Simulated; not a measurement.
# Re (P6_3/mmc, 2 atoms in the cell): in-plane stress against strain, fitted and tested on a withheld row

System: Re (P6_3/mmc, 2 atoms in the cell), 2 Re in the cell. From the study “Re (P6_3/mmc, 2 atoms in the cell) under biaxial strain in the (0001) plane, that of a and b”.

Method: DFT PBEsol, scalar-relativistic, plane waves, PAW; PAW set soft_1. Settings shared by all rows: cutoff 420 eV. Spin-orbit coupling is left out, which can matter for the heavy elements here. The PAW files were made for PBE; the program adapts parts of them to the functional of the run, but their partial waves stay those of PBE, an approximation that was not tested in this session. Only the zone centre was solved, so an instability at another wavevector cannot show here.

Stress is positive in compression; energies are extrapolated to zero smearing, and E0 is that at rest; the edges not held and the atoms are relaxed in each cell; all runs use 18×18×12 k points and Methfessel-Paxton smearing of 0.2 eV.

Computed values, one withheld:

```csv
strain (%),in-plane stress (GPa)
-4,40.45
-3,28.81
-2,?
-1,8.35
0,-0.01
1,-7.29
2,-13.57
3,-19.11
4,-23.81
```

Q: What in-plane stress should the row at strain = -2 % hold? Fit a suitable law to the other rows.

**Law.** Hooke's law makes the stress proportional to the strain at first, and higher-order elasticity bends the line, so a cubic is fitted; stress is positive in compression. In symbols, σ = c0 + c1 x + c2 x² + c3 x³, x in %, with in-plane stress in GPa.

**Fit.** Least squares on 8 rows gives c0 = 0.058521, c1 = -7.8542, c2 = 0.52059 and c3 = -0.011603.

```csv
strain (%),computed,fit,computed − fit
-4,40.45,40.547,-0.097
-3,28.81,28.620,0.190
-1,8.35,8.445,-0.095
0,-0.01,0.059,-0.069
1,-7.29,-7.287,-0.003
2,-13.57,-13.660,0.090
3,-19.11,-19.132,0.022
4,-23.81,-23.771,-0.039
```

The slope at zero strain gives a biaxial modulus of −100 c1 = 785 GPa in the (0001) plane, that of a and b.

**Prediction.** At strain = -2 % the law predicts 17.942 GPa. The computed value is 18.10 GPa, 0.158 above the prediction (0.9 % of it). The row lies between fitted rows, so this is an interpolation. The miss is 1.7 times the rms residual of the fit, 0.093.

Measured cost of this study's runs, whether or not they are used above (PBEsol, Re, 2 atoms, cutoff 420 eV), all on 4 threads of Intel Xeon at 2.50GHz (Skylake/Cascade Lake), shared host:

| run | k-mesh | runs | wall time |
| --- | --- | --- | --- |
| cell relaxation | 18×18×10 | 1 | 19 s |
| cell relaxation | 18×18×12 | 9 | 16 to 28 s each |
| DFPT phonons | 18×18×12 | 9 | 47 to 71 s each |

[Logs are printed without paths, hosts, clocks, repeated set-up lines and the standing remarks that a program may print on its own settings, such as how far it seeks lower states.]

[Hosts, paths, dates, database ids (printed as entryN), source tags and the programs' standing remarks are cut or masked in the printed files.]
